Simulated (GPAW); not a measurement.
Planning a run of GPAW 26.7.0 on LiCl (Fm-3m). The input:

```python
import json
import numpy as np
from gpaw.mpi import world
from gpaw.response.g0w0 import G0W0

gw = G0W0('full.gpw',
    filename='gw',
    kpts=[0],
    bands=(2, 6),
    ecut=210,
    nbands=235,
    integrate_gamma='WS',
    frequencies={'type': 'nonlinear', 'domega0': 0.1, 'omega2': 15.0},
    eta=0.1,
    nblocksmax=True)
gw.calculate()
res = {mode: {k: v for k, v in r.items() if k != 'sigma_eskwn'}
       for mode, r in gw.all_results.items()}

if world.rank == 0:
    with open('result.json', 'w') as f:
        json.dump(res, f, default=lambda x: x.tolist())
```

```sh
mpirun -n 4 gpaw python run.py
```

The stored states that it reads are on a 6×6×6 mesh. It takes space group Fm-3m (No. 225, cubic). The conventional cell has a = 5.143 Å, b = 5.143 Å, c = 5.143 Å, α = 90.00°, β = 90.00°, γ = 90.00°. Li has 6 Cl at 2.57 Å nearest. Cl has 6 Li at 2.57 Å nearest. Farther neighbours and most contacts between anions are not listed.

Q: Estimate wall time and host memory on 4 MPI ranks of Intel Xeon Platinum 8259CL at 2.50GHz (Skylake/Cascade Lake), shared host.

It took 13 min; on shared hardware allow 6.3 min to 25 min. Peak host memory was 2.5 GiB.

The screening grows as filled bands × empty bands × pairs of k points, times the square of the screening basis for the matrix.

[Paths, hosts, dates, memory and timing lines, banners, echoed tables and standing remarks are left out of the program output.]

[Logs are printed without paths, hosts, clocks, repeated set-up lines and the standing remarks that a program may print on its own settings, such as how far it seeks lower states.]

[Runs of the session that timed out or met a known fault of the program may be left out.]

[Hosts, paths, dates, database ids (printed as entryN), source tags and the programs' standing remarks are cut or masked in the printed files.]
